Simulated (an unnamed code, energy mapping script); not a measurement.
**SrMn2As2: energy mapping under LDA**

Wanted: the magnetic order of SrMn2As2, its couplings and an estimate of its ordering temperature, by LDA.

Method: LDA; plane waves, collinear spin, no spin–orbit coupling, in the unnamed code.

In doubt: warnings of the run leave room for a lower electronic state (steps 2, 4, 5, 6), so energies may not be the lowest and differences between runs may mislead.

## Step 1: The structure

It takes space group P-3m1 (No. 164, trigonal). The conventional cell has a = 4.076 Å, b = 4.076 Å, c = 7.351 Å, α = 90.00°, β = 90.00°, γ = 120.00°. Nearest to Sr lie 6 As at 3.14 Å. Nearest to Mn lie 4 As at 2.43 to 2.48 Å. As has 4 Mn at 2.43 to 2.48 Å and 3 Sr at 3.14 Å nearest. Farther neighbours are not listed.

The cell comes from a database of computed structures, and need not be the one that the compound takes in experiment.

A plain semilocal functional is the cheapest rung. It tends to spread open shells too far.

## Step 2: Order 1: parallel, cell A of 5 atoms

Each cell gets its own parallel run on the same mesh, so that most of the mesh error cancels in the differences.

Contents of input.yaml:

```yaml
crystal:
  lattice:
    - [4.076309988, 0.0, 0.0]
    - [-2.038154994, 3.530188003, 0.0]
    - [0.0, 0.0, 7.351467]
  atoms:
    - { symbol: Sr, position: [0.0, 0.0, 0.0] }
    - { symbol: Mn, position: [0.666666667, 0.333333333, 0.387683], spin: 3.5 }
    - { symbol: Mn, position: [0.333333333, 0.666666667, 0.612317], spin: 3.5 }
    - { symbol: As, position: [0.666666667, 0.333333333, 0.717957] }
    - { symbol: As, position: [0.333333333, 0.666666667, 0.282043] }
magnetization:
  spin_polarized: true
kpoints:
  mp_grid: { grid: [9, 9, 4] }
hamiltonian:
  xc: lda
scf:
  occupations: { method: fermi_dirac, width: 0.1 }
output:
  eigenvalues: true
```

On the command line:

```bash
$ dft run input.yaml --threads 4 --pin off --max-ram 8192MiB --backend cpu --events-out ev --progress --plain --runs-dir out
```

Numbers of over 12 decimals in the logs are rounded to 6 here.

The program printed:

```text
Engine: dft, aarch64-unknown-linux-gnu
Pseudopotentials: kind: paw
Pseudopotential: Sr, paw, valence charge 10, recommended cutoff 420 eV (normal), Sr.paw
Pseudopotential: Mn, paw, valence charge 15, recommended cutoff 420 eV (normal), Mn.paw
Pseudopotential: As, paw, valence charge 15, recommended cutoff 420 eV (normal), As.paw
Functional definition: SPW92
  exchange = slater_x
  correlation = pw_c
Crystal: 5 atoms, lattice volume = 105.789 Å³
Basis set: ecut = 420 eV, 2053 PW (Γ)
Bands: 47, of which v1, the nominal top of the filled ones, is band 35 counted from 1 (34 counted from 0)
Symmetry: 12 space group operations
Space group: P-3m1 (ITA 164), of the structure as read, at distance tolerance 4.7e-5 Å
Magnetic group: BNS 164.85 (UNI 1315), of the structure as read, at distance tolerance 4.7e-5 Å
k-points: 43 of 324
Non-local potential: Sr, projectors of the file, l = 0: 3, l = 1: 2, l = 2: 2
Non-local potential: Mn, projectors of the file, l = 0: 3, l = 1: 2, l = 2: 3, l = 3: 1
Non-local potential: As, projectors of the file, l = 0: 2, l = 1: 2, l = 2: 3, l = 3: 1
PAW form: soft (Blöchl's): semilocal exchange-correlation on the pseudo side does not see the compensation charge
PAW frozen core: Sr, regenerated for the run's functional, and the local potential with it (the file was generated under x = pbe(κ = 0.804, μ = 0.219515), c = pbe(β = 0.066725))
PAW frozen core: Mn, regenerated for the run's functional, and the local potential with it (the file was generated under x = pbe(κ = 0.804, μ = 0.219515), c = pbe(β = 0.066725))
PAW frozen core: As, regenerated for the run's functional, and the local potential with it (the file was generated under x = pbe(κ = 0.804, μ = 0.219515), c = pbe(β = 0.066725))
PAW one-centre angular grid: Sr, 110 points (default); XC on 64 Gauss nodes
PAW one-centre angular grid: Mn, 590 points (default); XC on 64 Gauss nodes
PAW one-centre angular grid: As, 590 points (default); XC on 64 Gauss nodes
Initial density: superposition of atomic densities (chi_scale 0.1, normalization cell, long waves kept (reshape's long-wave potential 0.12 eV rms))
Starting moments: Σ|m| = 7 μB on 2 of 5 sites
Initial wavefunctions: pseudopotential atomic-orbital guess
Functional: x = slater, c = lda
SCF iter   1: F=—  HF=-20675.552980 eV  |F-HF|=—  |Δ(HF+E_count)|=         —  Δρ=2.27e-2 (↑2.13e-2 ↓2.27e-2)  dr2=4.75e0  dr2_m=9.74e-2  M=6.239 μB ∫|m|=6.735 μB  β_m=0.30  ethr=3.10e-3  ⟨swp⟩=7.7  Hψ=17867  notcnv=0  defer=5
Mixer restart at iter 1: flushing history
preconditioner: auto → Kerker (q_TF=auto, 2.547 Å⁻¹)  [metal: Δε(μ)=0.008 eV  Ē_g=9.441 eV  σ=0.100 eV  W_gap=0.02  n_scr=34 (ndim 8)  ℏωp=20.4 eV  f_vac=0.000  D(μ)=5.94/eV (n_scr^D=54)]
spin=Collinear: Kerker preconditioning applied to the charge; magnetization (m = ρ↑ − ρ↓) channel mixes plain (no charge-response kernel on spin).
SCF iter   2: F=—  HF=-20675.572115 eV  |F-HF|=—  |Δ(HF+E_count)|=   1.91e-2  Δρ=2.08e-2 (↑1.66e-2 ↓2.08e-2)  dr2=2.77e0  dr2_m=1.12e-1  M=6.054 μB ∫|m|=6.544 μB  β_m=0.54  ethr=3.10e-3  ⟨swp⟩=2.2  Hψ=5511  notcnv=0  defer=124
SCF iter   3: F=—  HF=-20675.980925 eV  |F-HF|=—  |Δ(HF+E_count)|=   4.09e-1  Δρ=1.27e-2 (↑1.21e-2 ↓1.27e-2)  dr2=2.14e-1  dr2_m=1.19e-1  M=5.448 μB ∫|m|=5.967 μB  β_m=0.77  ethr=3.10e-3  ⟨swp⟩=3.0  Hψ=6873  notcnv=0  defer=124
SCF iter   4: F=—  HF=-20675.954829 eV  |F-HF|=—  |Δ(HF+E_count)|=         —  Δρ=3.53e-3 (↑3.53e-3 ↓3.37e-3)  dr2=9.17e-2  dr2_m=9.89e-5  M=5.381 μB ∫|m|=5.894 μB  β_m=0.77  ethr=3.06e-4  ⟨swp⟩=2.4  Hψ=7971  notcnv=0  defer=147
Mixer restart at iter 4: flushing history
SCF iter   5: F=—  HF=-20675.937707 eV  |F-HF|=—  |Δ(HF+E_count)|=   1.71e-2  Δρ=8.68e-3 (↑8.68e-3 ↓1.95e-3)  dr2=5.92e-2  dr2_m=1.70e-2  M=5.248 μB ∫|m|=5.759 μB  β_m=0.60  ethr=1.31e-4  ⟨swp⟩=2.1  Hψ=7780  notcnv=0  defer=146
SCF iter   6: F=—  HF=-20675.924309 eV  |F-HF|=—  |Δ(HF+E_count)|=   1.34e-2  Δρ=1.05e-3 (↑1.05e-3 ↓9.91e-4)  dr2=7.93e-3  dr2_m=3.59e-5  M=5.341 μB ∫|m|=5.847 μB  β_m=0.72  ethr=8.45e-5  ⟨swp⟩=2.0  Hψ=8124  notcnv=0  defer=144
SCF iter   7: F=—  HF=-20675.924369 eV  |F-HF|=—  |Δ(HF+E_count)|=   6.05e-5  Δρ=8.46e-4 (↑6.77e-4 ↓8.46e-4)  dr2=3.53e-3  dr2_m=2.39e-5  M=5.355 μB ∫|m|=5.856 μB  β_m=0.80  ethr=1.13e-5  ⟨swp⟩=1.4  Hψ=5347  notcnv=0  defer=144
SCF iter   8: F=—  HF=-20675.924810 eV  |F-HF|=—  |Δ(HF+E_count)|=   4.40e-4  Δρ=9.30e-4 (↑9.30e-4 ↓5.27e-4)  dr2=1.00e-3  dr2_m=4.32e-4  M=5.385 μB ∫|m|=5.884 μB  β_m=0.90  ethr=5.04e-6  ⟨swp⟩=2.0  Hψ=6635  notcnv=0  defer=144
SCF iter   9: F=—  HF=-20675.924487 eV  |F-HF|=—  |Δ(HF+E_count)|=   3.23e-4  Δρ=3.20e-4 (↑3.20e-4 ↓1.18e-4)  dr2=2.56e-4  dr2_m=1.84e-5  M=5.383 μB ∫|m|=5.882 μB  β_m=0.95  ethr=1.43e-6  ⟨swp⟩=2.6  Hψ=6643  notcnv=0  defer=144
SCF iter  10: F=—  HF=-20675.924434 eV  |F-HF|=—  |Δ(HF+E_count)|=   5.31e-5  Δρ=5.11e-5 (↑5.11e-5 ↓3.21e-5)  dr2=1.70e-5  dr2_m=4.45e-7  M=5.378 μB ∫|m|=5.878 μB  β_m=0.98  ethr=3.65e-7  ⟨swp⟩=2.1  Hψ=5200  notcnv=0  defer=144
SCF iter  11: F=—  HF=-20675.924431 eV  |F-HF|=—  |Δ(HF+E_count)|=   3.11e-6  Δρ=1.51e-5 (↑1.08e-5 ↓1.51e-5)  dr2=1.86e-6  dr2_m=8.50e-9  M=5.377 μB ∫|m|=5.877 μB  β_m=0.99  ethr=2.42e-8  ⟨swp⟩=2.0  Hψ=4975  notcnv=0  defer=144
SCF iter  12: F=—  HF=-20675.924431 eV  |F-HF|=—  |Δ(HF+E_count)|=   2.50e-8  Δρ=7.72e-6 (↑7.72e-6 ↓4.98e-6)  dr2=2.12e-7  dr2_m=2.01e-9  M=5.377 μB ∫|m|=5.877 μB  β_m=0.99  ethr=2.66e-9  ⟨swp⟩=1.4  Hψ=4136  notcnv=0  defer=144
SCF iter  13: F=—  HF=-20675.924431 eV  |F-HF|=—  |Δ(HF+E_count)|=   1.68e-8  Δρ=1.08e-6 (↑1.08e-6 ↓9.99e-7)  dr2=5.95e-9  dr2_m=1.36e-11  M=5.377 μB ∫|m|=5.877 μB  β_m=1.00  ethr=3.03e-10  ⟨swp⟩=2.0  Hψ=4916  notcnv=0  defer=144
SCF iter  14: F=-20675.924431 eV  HF=-20675.924431 eV  |F-HF|=4.55e-10  |Δ(HF+E_count)|=  2.18e-11  Δρ=3.07e-7 (↑3.07e-7 ↓3.02e-7)  dr2=5.90e-10  dr2_m=7.40e-13  M=5.377 μB ∫|m|=5.877 μB  ethr=8.50e-12  ⟨swp⟩=8.8  Hψ=12407  notcnv=0
SCF 1 converged in 14 iterations: F = -20675.924431 eV  dr2 = 5.90e-10
  greatest PAW one-centre occupation: 1.002 electrons in one spin orbital (limit 2), on the Mn atom at site 2 (counted from 0), in its partial waves of l = 1
WARN: an SCF from antiferromagnetic starting moments (0.00, -3.50, 3.50, 0.00, 0.00 Bohr magnetons, atom by atom) was not made, by what the run has read of turns of its moments that order reads lower: the deck asks for what bars it, or types moments that do (magnetization.spin_polarized, in the input reference, names some of the keys), or the run goes by scf.lower_state_search: light, the default, which as a rule tries one only behind a close that has lost an order of both signs, or on which an open d or half-filled 4f shell of a PAW file has lost a moment that was set nearer to Hund's than to what is left; [rest of the remark cut]
SCF converged after 14 iterations
Magnetization: 5.3774 μB (37.6887 up, 32.3113 down)
Absolute magnetization: 5.8733 μB (∫|ρ↑−ρ↓|, with the PAW one-centre terms)
Spin contamination: 0.1873 ħ² per cell (⟨S²⟩ above its minimum at these occupations)
Per-site moments (μB) at R_I (Å): [(0.00171822, 1.293822), (2.551533, 1.001549), (2.551533, 1.001549), (-0.078479, 1.001549), (-0.078479, 1.001549)]
Free energy (F): -20675.924431 eV
Harris-Foulkes:  -20675.924431 eV  (|F-HF|=4.55e-10)
Internal energy: -20675.767329 eV  (E = F + TS)
E sigma→0 (E₀):  -20675.845880 eV
Entropy (-TS):   -0.157102 eV (-31.420 meV/atom)
Fermi energy:    10.542595 eV
--- Per-component energies (eV) ---
  E_band       = -1117.239032
  E_kinetic    = 1064.373397
  E_local      = -10043.550619  (includes V_loc(G=0)·N_el)
  E_nonlocal   = -625.165800
  E_hartree    = 4647.523753
  E_xc         = -554.380192
  E_vxc        = -610.444642  (∫ρ·V_xc dr)
  E_paw        = -8595.608496  (= ΣΔE_a)
  E_vpaw       = -197.497573  (= ΣTr[D̂ρ^β])
  E_aug_tail   = -0.000001  (compensation charges beyond the density's cutoff)
  E_ewald      = -6574.171872
  E_core_change = 5.212502  (= ΣΔE_core)
  E_smearing   = -0.157102  (= −TS)
  E_closure    = -0.000000  (closes the sum)
  Σ components = -20675.924431   (vs F -20675.924431, Δ=0.00e0)
--- Band table (eV; the first three rows and the last of 86) ---
  k-point 0 ↑: bands = [... 31 lower, 8.6338, 9.1493, 9.5135, 9.5135, 11.3947, 11.3947, 11.8537, 12.2936, ... 8 higher]
  k-point 1 ↑: bands = [... 31 lower, 8.6638, 9.1413, 9.4885, 9.4885, 10.9635, 11.4870, 11.4870, 12.3313, ... 8 higher]
  k-point 2 ↑: bands = [... 31 lower, 8.6950, 9.1342, 9.4629, 9.4629, 10.5549, 11.6779, 11.6779, 11.9670, ... 8 higher]
  k-point 42 ↓: bands = [... 31 lower, 10.3737, 10.5649, 10.5649, 11.2919, 11.6471, 11.6471, 12.1598, 12.1598, ... 8 higher]
```

Run time: 8.6 s. Hardware: 4 threads of Arm Neoverse V2, shared host; peak memory 0.64 GiB.

Spin moment in the sphere by atom:

| atom | spin moment in the sphere (μB) |
| --- | --- |
| Sr1 | 0.00 |
| Mn2 | 2.55 |
| Mn3 | 2.55 |
| As4 | -0.08 |
| As5 | -0.08 |

The run ends ferromagnetic.

## Step 3: Run 2 (compensated +−; cell A, 5 atoms)

This order reverses 3 of the 3 neighbours at 2.88 Å, 0 of the 6 neighbours at 4.08 Å and 3 of the 3 neighbours at 4.99 Å, counted for an average magnetic atom.

input.yaml, the sections that differ from step 2:

```yaml
crystal:
  lattice:
    - [4.076309988, 0.0, 0.0]
    - [-2.038154994, 3.530188003, 0.0]
    - [0.0, 0.0, 7.351467]
  atoms:
    - { symbol: Sr, position: [0.0, 0.0, 0.0] }
    - { symbol: Mn, position: [0.666666667, 0.333333333, 0.387683], spin: 3.5 }
    - { symbol: Mn, position: [0.333333333, 0.666666667, 0.612317], spin: -3.5 }
    - { symbol: As, position: [0.666666667, 0.333333333, 0.717957] }
    - { symbol: As, position: [0.333333333, 0.666666667, 0.282043] }
# magnetization, kpoints, hamiltonian, scf, output: as in step 2
```

The program printed:

```text
[...]
Crystal: 5 atoms, lattice volume = 105.789 Å³
Basis set: ecut = 420 eV, 2053 PW (Γ)
Bands: 47, of which v1, the nominal top of the filled ones, is band 35 counted from 1 (34 counted from 0)
Symmetry: 6 space group operations
[...]
k-points: 43 of 324 (time reversal used)
[...]
Starting moments: Σ|m| = 7 μB on 2 of 5 sites
Starting magnetic order: antiferromagnet; an inversion exchanges its spin sublattices: spin-degenerate at every k-point
[...]
SCF iter   1: F=—  HF=-20675.988143 eV  |F-HF|=—  |Δ(HF+E_count)|=         —  Δρ=2.26e-2 (↑2.26e-2 ↓2.26e-2)  dr2=4.18e0  dr2_m=1.45e-1  M=0.000 μB ∫|m|=7.361 μB  β_m=0.30  ethr=3.10e-3  ⟨swp⟩=7.2  Hψ=18000  notcnv=0  defer=24
[...]
SCF iter  13: F=-20676.310774 eV  HF=-20676.310774 eV  |F-HF|=7.12e-9  |Δ(HF+E_count)|=   3.49e-9  Δρ=1.25e-6 (↑1.15e-6 ↓1.25e-6)  dr2=9.31e-9  dr2_m=3.02e-11  M=-0.000 μB ∫|m|=7.130 μB  ethr=9.29e-11  ⟨swp⟩=8.8  Hψ=13875  notcnv=0
SCF 1 converged in 13 iterations: F = -20676.310774 eV  dr2 = 9.31e-9
[...]
SCF converged after 13 iterations
Magnetization: -0.0000 μB (35.0000 up, 35.0000 down)
Absolute magnetization: 7.1330 μB (∫|ρ↑−ρ↓|, with the PAW one-centre terms)
[...]
Per-site moments (μB) at R_I (Å): [(-1.7753139448929356e-7, 1.293822), (3.106417, 1.001549), (-3.106422, 1.001549), (0.012168, 1.001549), (-0.012167, 1.001549)]
Free energy (F): -20676.310774 eV
[...]
Internal energy: -20676.217387 eV  (E = F + TS)
E sigma→0 (E₀):  -20676.264080 eV
Entropy (-TS):   -0.093386 eV (-18.677 meV/atom)
Fermi energy:    10.725305 eV
[...]
--- Band table (eV; the first three rows and the last of 86) ---
  k-point 0 ↑: bands = [... 31 lower, 9.0203, 10.2107, 11.0410, 11.0410, 11.9102, 11.9102, 11.9527, 12.9125, ... 8 higher]
  k-point 1 ↑: bands = [... 31 lower, 9.0622, 9.9437, 10.9811, 10.9811, 11.7292, 11.9265, 11.9265, 13.2931, ... 8 higher]
  k-point 2 ↑: bands = [... 31 lower, 9.1060, 9.7100, 10.9186, 10.9186, 11.6450, 11.9520, 11.9520, 13.0981, ... 8 higher]
  k-point 42 ↓: bands = [... 31 lower, 8.7673, 9.0274, 9.3293, 9.4603, 10.9522, 11.3516, 11.5148, 12.1311, ... 8 higher]
```

Wall time 14 s (4 threads); peak memory 0.62 GiB; 53 s of CPU time.

Spin moment in the sphere by atom:

| atom | spin moment in the sphere (μB) |
| --- | --- |
| Sr1 | 0.00 |
| Mn2 | 3.11 |
| Mn3 | -3.11 |
| As4 | 0.01 |
| As5 | -0.01 |

The run ends antiferromagnetic, 209.10 meV a magnetic atom below the parallel order of its cell (energies taken at zero occupation width, not the printed F).

## Step 4: Order 3: parallel, cell B of 10 atoms

The parallel order again, as the reference for this cell.

Contents of input.yaml:

```yaml
crystal:
  lattice:
    - [4.076309988, 0.0, 0.0]
    - [0.0, 7.060376006, 0.0]
    - [0.0, 0.0, 7.351467]
  atoms:
    - { symbol: Sr, position: [0.0, 0.0, 0.0] }
    - { symbol: Sr, position: [0.5, 0.5, 0.0] }
    - { symbol: Mn, position: [0.500000001, 0.166666666, 0.387683], spin: 3.5 }
    - { symbol: Mn, position: [0.0, 0.666666667, 0.387683], spin: 3.5 }
    - { symbol: Mn, position: [0.0, 0.333333334, 0.612317], spin: 3.5 }
    - { symbol: Mn, position: [0.5, 0.833333333, 0.612317], spin: 3.5 }
    - { symbol: As, position: [0.500000001, 0.166666666, 0.717957] }
    - { symbol: As, position: [0.0, 0.666666667, 0.717957] }
    - { symbol: As, position: [0.0, 0.333333334, 0.282043] }
    - { symbol: As, position: [0.5, 0.833333333, 0.282043] }
magnetization:
  spin_polarized: true
kpoints:
  mp_grid: { grid: [7, 5, 4] }
hamiltonian:
  xc: lda
scf:
  occupations: { method: fermi_dirac, width: 0.1 }
output:
  eigenvalues: true
```

The program printed:

```text
[...]
Crystal: 10 atoms, lattice volume = 211.577 Å³
Basis set: ecut = 420 eV, 4131 PW (Γ)
Bands: 93, of which v1, the nominal top of the filled ones, is band 70 counted from 1 (69 counted from 0)
Symmetry: 8 space group operations
[...]
k-points: 44 of 140
[...]
Starting moments: Σ|m| = 14 μB on 4 of 10 sites
[...]
k-point 0 ↑: bands = [... 66 lower, 9.1516, 9.3884, 9.5155, 9.5157, 9.5450, 9.6566, 9.7134, 10.1634, ... 19 higher]
  k-point 1 ↑: bands = [... 66 lower, 9.1435, 9.4022, 9.4904, 9.4907, 9.5151, 9.5792, 9.7635, 10.5227, ... 19 higher]
  k-point 2 ↑: bands = [... 66 lower, 9.1365, 9.4332, 9.4648, 9.4650, 9.4810, 9.4950, 9.7856, 10.5563, ... 19 higher]
  k-point 43 ↓: bands = [... 66 lower, 10.7680, 10.8370, 11.3448, 11.3961, 11.4177, 11.5429, 11.5924, 11.7923, ... 19 higher]
[key lines of the parts left out:]
SCF converged after 14 iterations
Magnetization: 10.7290 μB (75.3645 up, 64.6355 down)
Free energy (F): -41351.848020 eV
Fermi energy:    10.543033 eV
```

Wall time 41 s (4 threads); peak memory 1.5 GiB; 2.7 min of CPU time.

The run ends ferromagnetic. For each magnetic atom its energy differs from the parallel run of the first cell by 0.31 meV, an error that one common reference would have brought in.

## Step 5: Run 4 (compensated +−−+; cell B, 10 atoms)

This order reverses 2 of the 3 neighbours at 2.88 Å, 4 of the 6 neighbours at 4.08 Å and 0 of the 3 neighbours at 4.99 Å, counted for an average magnetic atom.

Edit input.yaml of step 4 so:

```diff
@@ -9,4 +9,4 @@
     - { symbol: Mn, position: [0.500000001, 0.166666666, 0.387683], spin: 3.5 }
-    - { symbol: Mn, position: [0.0, 0.666666667, 0.387683], spin: 3.5 }
-    - { symbol: Mn, position: [0.0, 0.333333334, 0.612317], spin: 3.5 }
+    - { symbol: Mn, position: [0.0, 0.666666667, 0.387683], spin: -3.5 }
+    - { symbol: Mn, position: [0.0, 0.333333334, 0.612317], spin: -3.5 }
     - { symbol: Mn, position: [0.5, 0.833333333, 0.612317], spin: 3.5 }
```

The program printed:

```text
[...]
Crystal: 10 atoms, lattice volume = 211.577 Å³
Basis set: ecut = 420 eV, 4131 PW (Γ)
Bands: 93, of which v1, the nominal top of the filled ones, is band 70 counted from 1 (69 counted from 0)
Symmetry: 4 space group operations
[...]
k-points: 44 of 140
[...]
Starting moments: Σ|m| = 14 μB on 4 of 10 sites
[...]
k-point 0 ↑: bands = [... 66 lower, 10.0355, 10.3156, 10.3364, 10.5964, 10.6841, 10.9892, 11.3252, 11.9597, ... 19 higher]
  k-point 1 ↑: bands = [... 66 lower, 9.9040, 10.2124, 10.4550, 10.4798, 10.7138, 11.1205, 11.2509, 11.6781, ... 19 higher]
  k-point 2 ↑: bands = [... 66 lower, 10.1366, 10.1613, 10.3661, 10.5204, 10.7451, 11.1382, 11.1746, 11.6554, ... 19 higher]
  k-point 43 ↓: bands = [... 66 lower, 9.3368, 9.4150, 9.6273, 10.3135, 10.5507, 10.9316, 11.3063, 11.4123, ... 19 higher]
[key lines of the parts left out:]
SCF converged after 12 iterations
Magnetization: 0.0000 μB (70.0000 up, 70.0000 down)
Free energy (F): -41352.282322 eV
Fermi energy:    10.575998 eV
```

The job ended after 27 s (4 threads; peak memory 1.4 GiB).

The run ends antiferromagnetic, 120.75 meV a magnetic atom below the parallel order of its cell (energies taken at zero occupation width, not the printed F).

## Step 6: Compensated +−+− start in cell B (10 atoms)

This order reverses 1 of the 3 neighbours at 2.88 Å, 4 of the 6 neighbours at 4.08 Å and 3 of the 3 neighbours at 4.99 Å, counted for an average magnetic atom.

Edit input.yaml of step 5 so:

```diff
@@ -10,4 +10,4 @@
     - { symbol: Mn, position: [0.0, 0.666666667, 0.387683], spin: -3.5 }
-    - { symbol: Mn, position: [0.0, 0.333333334, 0.612317], spin: -3.5 }
-    - { symbol: Mn, position: [0.5, 0.833333333, 0.612317], spin: 3.5 }
+    - { symbol: Mn, position: [0.0, 0.333333334, 0.612317], spin: 3.5 }
+    - { symbol: Mn, position: [0.5, 0.833333333, 0.612317], spin: -3.5 }
     - { symbol: As, position: [0.500000001, 0.166666666, 0.717957] }
```

The program printed:

```text
[...]
Crystal: 10 atoms, lattice volume = 211.577 Å³
Basis set: ecut = 420 eV, 4131 PW (Γ)
Bands: 93, of which v1, the nominal top of the filled ones, is band 70 counted from 1 (69 counted from 0)
Symmetry: 4 space group operations
[...]
k-points: 44 of 140
[...]
Starting moments: Σ|m| = 14 μB on 4 of 10 sites
[...]
k-point 0 ↑: bands = [... 66 lower, 10.1607, 10.1970, 10.2947, 10.4570, 11.1827, 11.2313, 11.2911, 11.5835, ... 19 higher]
  k-point 1 ↑: bands = [... 66 lower, 10.1273, 10.1684, 10.3851, 10.5060, 11.0240, 11.2654, 11.3445, 11.6249, ... 19 higher]
  k-point 2 ↑: bands = [... 66 lower, 10.0930, 10.2727, 10.5182, 10.5737, 10.8078, 11.2764, 11.3147, 11.5919, ... 19 higher]
  k-point 43 ↓: bands = [... 66 lower, 9.6014, 9.8275, 10.2080, 10.2827, 10.5404, 10.6466, 11.0164, 11.2609, ... 19 higher]
[key lines of the parts left out:]
SCF converged after 13 iterations
Magnetization: -0.0000 μB (70.0000 up, 70.0000 down)
Free energy (F): -41351.991203 eV
Fermi energy:    10.535001 eV
```

Run time: 40 s. Hardware: 4 threads; peak memory 1.5 GiB; 2.6 min of CPU time.

The run ends antiferromagnetic, 41.55 meV a magnetic atom below the parallel order of its cell (energies taken at zero occupation width, not the printed F).

[end of part 1 of 2]

[Logs and program files are shortened in this print: banners, set-up blocks, solver, clock and traceback lines can be left out without a mark of their own.]

[Logs are printed without paths, hosts, clocks, repeated set-up lines and the standing remarks that a program may print on its own settings, such as how far it seeks lower states.]

[Hosts, paths, dates, database ids (printed as entryN), source tags and the programs' standing remarks are cut or masked in the printed files.]

[Where a cell is said to come from a database of computed structures, the database is the Materials Project.]
